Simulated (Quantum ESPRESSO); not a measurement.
# The (110) face of bcc K (4-atom slab): surface electronic structure

Aim: the bands that angle-resolved photoemission would see on the (110) face of bcc K (4-atom slab), and the vacuum level.

Calculated with Quantum ESPRESSO 7.5; DFT, PBE, plane waves, ultrasoft GBRV pseudopotentials, scalar-relativistic.

The database entry behind the starting cell lists a temperature near 5 K, so it need not match the best structure at ambient conditions.

**1. The starting structure**

The structure is cubic, space group Im-3m (No. 229). Conventional cell: a = 5.225 Å, b = 5.225 Å, c = 5.225 Å, α = 90.00°, β = 90.00°, γ = 90.00°. Nearest to K lie 8 K at 4.52 Å.

**2. The crystal that the slab is cut from: self-consistent run**

The crystal itself, as given and without relaxation, is the reference for what the surface changes.

File scf.in:

```
&control
  calculation = 'scf'
  prefix = 'pes'
  outdir = './tmp'
  pseudo_dir = './pp'
  tprnfor = .true.
  tstress = .true.
/
&system
  ibrav = 0
  nat = 1
  ntyp = 1
  ecutwfc = 40.0
  ecutrho = 200.0
  occupations = 'smearing'
  nbnd = 17
  smearing = 'fd'
  degauss = 0.00367
/
&electrons
  conv_thr = 6e-09
  mixing_beta = 0.5
  electron_maxstep = 120
/
ATOMIC_SPECIES
K 39.0983 k_pbe_v1.4.uspp.F.UPF
CELL_PARAMETERS angstrom
 -2.612500000 2.612500000 2.612500000
 2.612500000 -2.612500000 2.612500000
 2.612500000 2.612500000 -2.612500000
ATOMIC_POSITIONS crystal
K 0.000000000 0.000000000 0.000000000
K_POINTS automatic
12 12 12 0 0 0
```

Command:

```bash
$ OMP_NUM_THREADS=1 mpirun -n 4 pw.x -nk 4 -in scf.in > scf.out
```

What it wrote:

```text
Program PWSCF v.7.5 starts

     This program is part of the open-source Quantum ESPRESSO suite
     for quantum simulation of materials; please cite
         "P. Giannozzi et al., J. Phys.:Condens. Matter 21 395502 (2009);
         "P. Giannozzi et al., J. Phys.:Condens. Matter 29 465901 (2017);
         "P. Giannozzi et al., J. Chem. Phys. 152 154105 (2020);
          URL
     in publications or presentations arising from this work. More details at

     Parallel version (MPI & OpenMP), running on       4 processor cores
     Number of MPI processes:                 4
     Threads/MPI process:                     1

     MPI processes distributed on     1 nodes
     95968 MiB available memory on the printing compute node when the environment starts

     Current dimensions of program PWSCF are:
     Max number of different atomic species (ntypx) = 10
     Max number of k-points (npk) =  40000
     Max angular momentum in pseudopotentials (lmaxx) =  4
     Message from routine setup:
     using ibrav=0 with symmetry is DISCOURAGED, use correct ibrav instead

     K-points division:     npool     =       4
     Subspace diagonalization in iterative solution of the eigenvalue problem:
     a serial algorithm will be used

     G-vector sticks info
     --------------------
     sticks:   dense  smooth     PW     G-vecs:    dense   smooth      PW
     Sum        1105     875    307                22879    16415    3367

     Using Slab Decomposition

     bravais-lattice index     =            0
     lattice parameter (alat)  =       8.5510  a.u.
     unit-cell volume          =     481.3107 (a.u.)^3
     number of atoms/cell      =            1
     number of atomic types    =            1
     number of electrons       =         9.00
     number of Kohn-Sham states=           17
     kinetic-energy cutoff     =      40.0000  Ry
     charge density cutoff     =     200.0000  Ry
     scf convergence threshold =      6.0E-09
     mixing beta               =       0.5000
     number of iterations used =            8  plain     mixing
     Exchange-correlation=  SLA  PW   PBX  PBC
                           (   1   4   3   4   0   0   0)

     celldm(1)=   8.550978  celldm(2)=   0.000000  celldm(3)=   0.000000
     celldm(4)=   0.000000  celldm(5)=   0.000000  celldm(6)=   0.000000

     crystal axes: (cart. coord. in units of alat)
               a(1) = (  -0.577350   0.577350   0.577350 )
               a(2) = (   0.577350  -0.577350   0.577350 )
               a(3) = (   0.577350   0.577350  -0.577350 )

     reciprocal axes: (cart. coord. in units 2 pi/alat)
               b(1) = ( -0.000000  0.866025  0.866025 )
               b(2) = (  0.866025 -0.000000  0.866025 )
               b(3) = (  0.866025  0.866025  0.000000 )

     PseudoPot. # 1 for K  read from file:
     ./pp/k_pbe_v1.4.uspp.F.UPF
     Pseudo is Ultrasoft + core correction, Zval =  9.0
     Generated by new atomic code, or converted to UPF format
     Using radial grid of  841 points,  6 beta functions with:
                l(1) =   0
                l(2) =   0
                l(3) =   1
                l(4) =   1
                l(5) =   2
                l(6) =   2
     Q(r) pseudized with  6 coefficients,  rinner =    1.500   1.500   1.500
                                                       1.500   1.500

     atomic species   valence    mass     pseudopotential
     K                 9.00    39.09830     K ( 1.00)

     48 Sym. Ops., with inversion, found

   Cartesian axes

     site n.     atom                  positions (alat units)
         1        K      tau(   1) = (   0.0000000   0.0000000   0.0000000  )

     number of k points=    72  Fermi-Dirac smearing, width (Ry)=  0.0037
                       cart. coord. in units 2pi/alat
        k(    1) = (   0.0000000   0.0000000   0.0000000), wk =   0.0011574
        k(    2) = (   0.0721688   0.0721688   0.0000000), wk =   0.0138889
        k(    3) = (   0.1443376   0.1443376   0.0000000), wk =   0.0138889
        k(    4) = (   0.2165064   0.2165064   0.0000000), wk =   0.0138889
        k(    5) = (   0.2886751   0.2886751   0.0000000), wk =   0.0138889
        k(    6) = (   0.3608439   0.3608439   0.0000000), wk =   0.0138889
        k(    7) = (  -0.4330127  -0.4330127   0.0000000), wk =   0.0069444
        k(    8) = (   0.1443376   0.0721688   0.0721688), wk =   0.0277778
        k(    9) = (   0.2165064   0.1443376   0.0721688), wk =   0.0555556
        k(   10) = (   0.2886751   0.2165064   0.0721688), wk =   0.0555556
        k(   11) = (   0.3608439   0.2886751   0.0721688), wk =   0.0555556
        k(   12) = (   0.4330127   0.3608439   0.0721688), wk =   0.0555556
        k(   13) = (   0.2886751   0.1443376   0.1443376), wk =   0.0277778
        k(   14) = (   0.3608439   0.2165064   0.1443376), wk =   0.0555556
        k(   15) = (   0.4330127   0.2886751   0.1443376), wk =   0.0555556
        k(   16) = (   0.5051815   0.3608439   0.1443376), wk =   0.0277778
[...]
k(   65) = (  -0.7216878  -0.1443376  -0.1443376), wk =   0.0092593
        k(   66) = (  -0.0000000  -0.0000000   0.5773503), wk =   0.0069444
        k(   67) = (   0.0000000  -0.0721688   0.6495191), wk =   0.0277778
        k(   68) = (  -0.8660254  -0.1443376  -0.1443376), wk =   0.0138889
        k(   69) = (  -0.7938566  -0.0721688  -0.1443376), wk =   0.0277778
        k(   70) = (   0.0000000   0.0000000   0.7216878), wk =   0.0069444
        k(   71) = (  -0.8660254  -0.0721688  -0.0721688), wk =   0.0138889
        k(   72) = (  -0.8660254  -0.8660254  -0.8660254), wk =   0.0011574

     Dense  grid:    22879 G-vectors     FFT dimensions: (  40,  40,  40)

     Smooth grid:    16415 G-vectors     FFT dimensions: (  36,  36,  36)

     Estimated max dynamical RAM per process >      43.36 MB

     Estimated total dynamical RAM >     156.70 MB

     Initial potential from superposition of free atoms

     starting charge       8.4966, renormalised to       9.0000
     Starting wfcs are    8 randomized atomic wfcs +    9 random wfcs

     total cpu time spent up to now is        1.0 secs

     per-process dynamical memory:    29.0 Mb

     Self-consistent Calculation

     iteration #  1     ecut=    40.00 Ry     beta= 0.50
     Davidson diagonalization with overlap
     ethr =  1.00E-02,  avg # of iterations =  9.1

     total cpu time spent up to now is        2.0 secs

     total energy              =     -56.95525668 Ry
     estimated scf accuracy    <       0.22561604 Ry

     iteration #  2     ecut=    40.00 Ry     beta= 0.50
[...]
6.9861   7.1211   9.3389   9.5525  10.8176  11.4965  11.7393  11.8180
    13.9833

          k = 0.2887 0.2887 0.0000 (  2052 PWs)   bands (ev):

   -30.1972 -13.6974 -13.6595 -13.6407   1.0534   4.0942   5.3156   7.0134
     7.2279   7.3342   8.7360   8.8952  10.0629  12.2083  12.2105  12.5914
    13.5820

          k = 0.3608 0.3608 0.0000 (  2060 PWs)   bands (ev):

   -30.1963 -13.7110 -13.6644 -13.6409   1.7260   3.2982   5.1553   6.9164
     7.4458   7.9072   8.3167   8.5241   9.2993  12.4646  12.7116  13.1064
    13.6027

          k =-0.4330-0.4330 0.0000 (  2058 PWs)   bands (ev):

   -30.1960 -13.7158 -13.6659 -13.6410   2.3641   2.6212   5.1002   6.8477
     7.6886   7.9501   8.5021   8.5486   8.5920  12.6176  12.8446  12.8883
    14.4489

          k = 0.1443 0.0722 0.0722 (  2063 PWs)   bands (ev):

   -30.1998 -13.6556 -13.6445 -13.6422  -0.0180   5.8300   5.9010   6.4509
     6.8360   7.1972  10.2540  10.3166  10.5583  10.9478  11.4349  11.7937
    13.8863

          k = 0.2165 0.1443 0.0722 (  2060 PWs)   bands (ev):

[...]
14.1770

          k = 0.2887 0.2165 0.0722 (  2063 PWs)   bands (ev):

[...]
14.0544

          k = 0.3608 0.2887 0.0722 (  2053 PWs)   bands (ev):

[...]
13.8322

          k = 0.4330 0.3608 0.0722 (  2064 PWs)   bands (ev):

[...]
14.3306

          k = 0.2887 0.1443 0.1443 (  2058 PWs)   bands (ev):

[...]
14.7053

          k = 0.3608 0.2165 0.1443 (  2062 PWs)   bands (ev):

[...]
14.5272

          k = 0.4330 0.2887 0.1443 (  2063 PWs)   bands (ev):

[...]
14.5631

          k = 0.5052 0.3608 0.1443 (  2058 PWs)   bands (ev):

[...]
14.6743

          k = 0.4330 0.2165 0.2165 (  2065 PWs)   bands (ev):

[...]
k =-0.0000-0.0000 0.1443 (  2062 PWs)   bands (ev):

[...]
k = 0.0000-0.0722 0.2165 (  2058 PWs)   bands (ev):

[...]
k = 0.0000-0.1443 0.2887 (  2055 PWs)   bands (ev):

[...]
k = 0.0722-0.0722 0.2887 (  2054 PWs)   bands (ev):

[...]
k =-0.0000-0.2165 0.3608 (  2064 PWs)   bands (ev):

[...]
k = 0.0722-0.1443 0.3608 (  2056 PWs)   bands (ev):

[...]
k = 0.0000-0.2887 0.4330 (  2061 PWs)   bands (ev):

[...]
k = 0.0722-0.2165 0.4330 (  2057 PWs)   bands (ev):

[...]
k = 0.1443-0.1443 0.4330 (  2054 PWs)   bands (ev):

[...]
k =-0.8660-0.3608-0.3608 (  2056 PWs)   bands (ev):

[...]
k =-0.7939-0.2887-0.3608 (  2060 PWs)   bands (ev):

[...]
k =-0.7217-0.2165-0.3608 (  2067 PWs)   bands (ev):

[...]
k =-0.7217-0.2887-0.2887 (  2059 PWs)   bands (ev):

[...]
k =-0.6495-0.2165-0.2887 (  2058 PWs)   bands (ev):

[...]
k = 0.2887 0.2887 0.2887 (  2058 PWs)   bands (ev):

[...]
k = 0.3608 0.3608 0.2887 (  2050 PWs)   bands (ev):

[...]
k = 0.4330 0.4330 0.2887 (  2060 PWs)   bands (ev):

[...]
k = 0.0000 0.0000 0.2887 (  2070 PWs)   bands (ev):

[...]
k = 0.4330 0.3608 0.3608 (  2065 PWs)   bands (ev):

[...]
k = 0.0000-0.0722 0.3608 (  2054 PWs)   bands (ev):

[...]
k =-0.0000-0.1443 0.4330 (  2056 PWs)   bands (ev):

[...]
k = 0.0722-0.0722 0.4330 (  2057 PWs)   bands (ev):

[...]
k = 0.0000-0.2165 0.5052 (  2063 PWs)   bands (ev):

[...]
k = 0.0722-0.1443 0.5052 (  2058 PWs)   bands (ev):

[...]
k =-0.8660-0.2887-0.2887 (  2056 PWs)   bands (ev):

[...]
k =-0.7939-0.2165-0.2887 (  2056 PWs)   bands (ev):

[...]
k =-0.7217-0.1443-0.2887 (  2053 PWs)   bands (ev):

[...]
k =-0.7217-0.2165-0.2165 (  2043 PWs)   bands (ev):

[...]
k = 0.4330 0.4330 0.4330 (  2112 PWs)   bands (ev):

[...]
k = 0.0000 0.0000 0.4330 (  2058 PWs)   bands (ev):

[...]
k =-0.0000-0.0722 0.5052 (  2045 PWs)   bands (ev):

[...]
k = 0.0000-0.1443 0.5774 (  2053 PWs)   bands (ev):

[...]
k = 0.0722-0.0722 0.5774 (  2049 PWs)   bands (ev):

[...]
k =-0.8660-0.2165-0.2165 (  2046 PWs)   bands (ev):

[...]
k =-0.7939-0.1443-0.2165 (  2045 PWs)   bands (ev):

[...]
k =-0.7217-0.1443-0.1443 (  2052 PWs)   bands (ev):

[...]
15.2341

          k =-0.0000-0.0000 0.5774 (  2058 PWs)   bands (ev):

[...]
14.4631

          k = 0.0000-0.0722 0.6495 (  2041 PWs)   bands (ev):

[...]
14.6584

          k =-0.8660-0.1443-0.1443 (  2040 PWs)   bands (ev):

[...]
14.5960

          k =-0.7939-0.0722-0.1443 (  2029 PWs)   bands (ev):

   -30.1930 -13.6965 -13.6916 -13.6833   3.2230   3.5839   4.8521   5.6542
     5.9042   8.0182   8.2971   8.5522   8.9050  11.6324  11.6394  14.3693
    15.1900

          k = 0.0000 0.0000 0.7217 (  2026 PWs)   bands (ev):

   -30.1928 -13.6940 -13.6902 -13.6902   3.1737   3.7179   5.4346   5.4346
     5.4804   8.1127   8.2704   8.5423   8.5423  11.6659  11.6716  14.6298
    15.9125

          k =-0.8660-0.0722-0.0722 (  2000 PWs)   bands (ev):

   -30.1925 -13.6952 -13.6918 -13.6903   3.4591   3.5702   5.2267   5.4501
     5.6806   7.9275   8.3094   8.3225   8.4769  11.6826  11.6926  14.5716
    15.8923

          k =-0.8660-0.8660-0.8660 (  1974 PWs)   bands (ev):

   -30.1923 -13.6932 -13.6932 -13.6932   3.5796   3.5796   5.4742   5.4742
     5.4742   7.6232   8.3046   8.3046   8.3046  11.7245  11.7246  14.5464
    16.7937

     the Fermi energy is     1.9083 ev

!    total energy              =     -56.98817757 Ry
     estimated scf accuracy    <          3.4E-09 Ry
     smearing contrib. (-TS)   =      -0.00053360 Ry
     internal energy E=F+TS    =     -56.98764398 Ry

     The total energy is F=E-TS. E is the sum of the following terms:
     one-electron contribution =     -37.15918316 Ry
     hartree contribution      =      18.99524377 Ry
     xc contribution           =      -8.96920652 Ry
     ewald contribution        =     -29.85449807 Ry

     convergence has been achieved in   7 iterations

     Forces acting on atoms (cartesian axes, Ry/au):

     atom    1 type  1   force =     0.00000000    0.00000000    0.00000000

     Total force =     0.000000     Total SCF correction =     0.000000

     Computing stress (Cartesian axis) and pressure

          total   stress  (Ry/bohr**3)                   (kbar)     P=       -4.37
  -0.00002969   0.00000000   0.00000000           -4.37        0.00        0.00
   0.00000000  -0.00002969   0.00000000            0.00       -4.37        0.00
   0.00000000   0.00000000  -0.00002969            0.00        0.00       -4.37

     XML data file, charge density, pseudopotentials, collected wavefunctions

     Called by init_run:

     Called by electrons:

     Called by c_bands:

     Called by *egterg:

     Called by h_psi:
                                        0.00s GPU  (     800 calls)

     General routines

     Parallel routines

=------------------------------------------------------------------------------=
   JOB DONE.
=------------------------------------------------------------------------------=
```

Run time: 6 s. Hardware: 4 MPI ranks of Intel Xeon 6975P-C (Granite Rapids), shared host; 23 s of CPU time.

This step gave:

- free energy: -775.3637 eV
- Fermi energy: 1.908 eV
- pressure: -0.437 GPa

The run ends at a pressure of -0.44 GPa.

[end of part 1 of 8]

[Logs are printed without paths, hosts, clocks, repeated set-up lines and the standing remarks that a program may print on its own settings, such as how far it seeks lower states.]

[Hosts, paths, dates, database ids (printed as entryN), source tags and the programs' standing remarks are cut or masked in the printed files.]

[Maps of the electrostatic potential energy from the unnamed code leave out the sawtooth potential of an applied field or a dipole correction, so their vacuum need not be flat; work functions include it.]
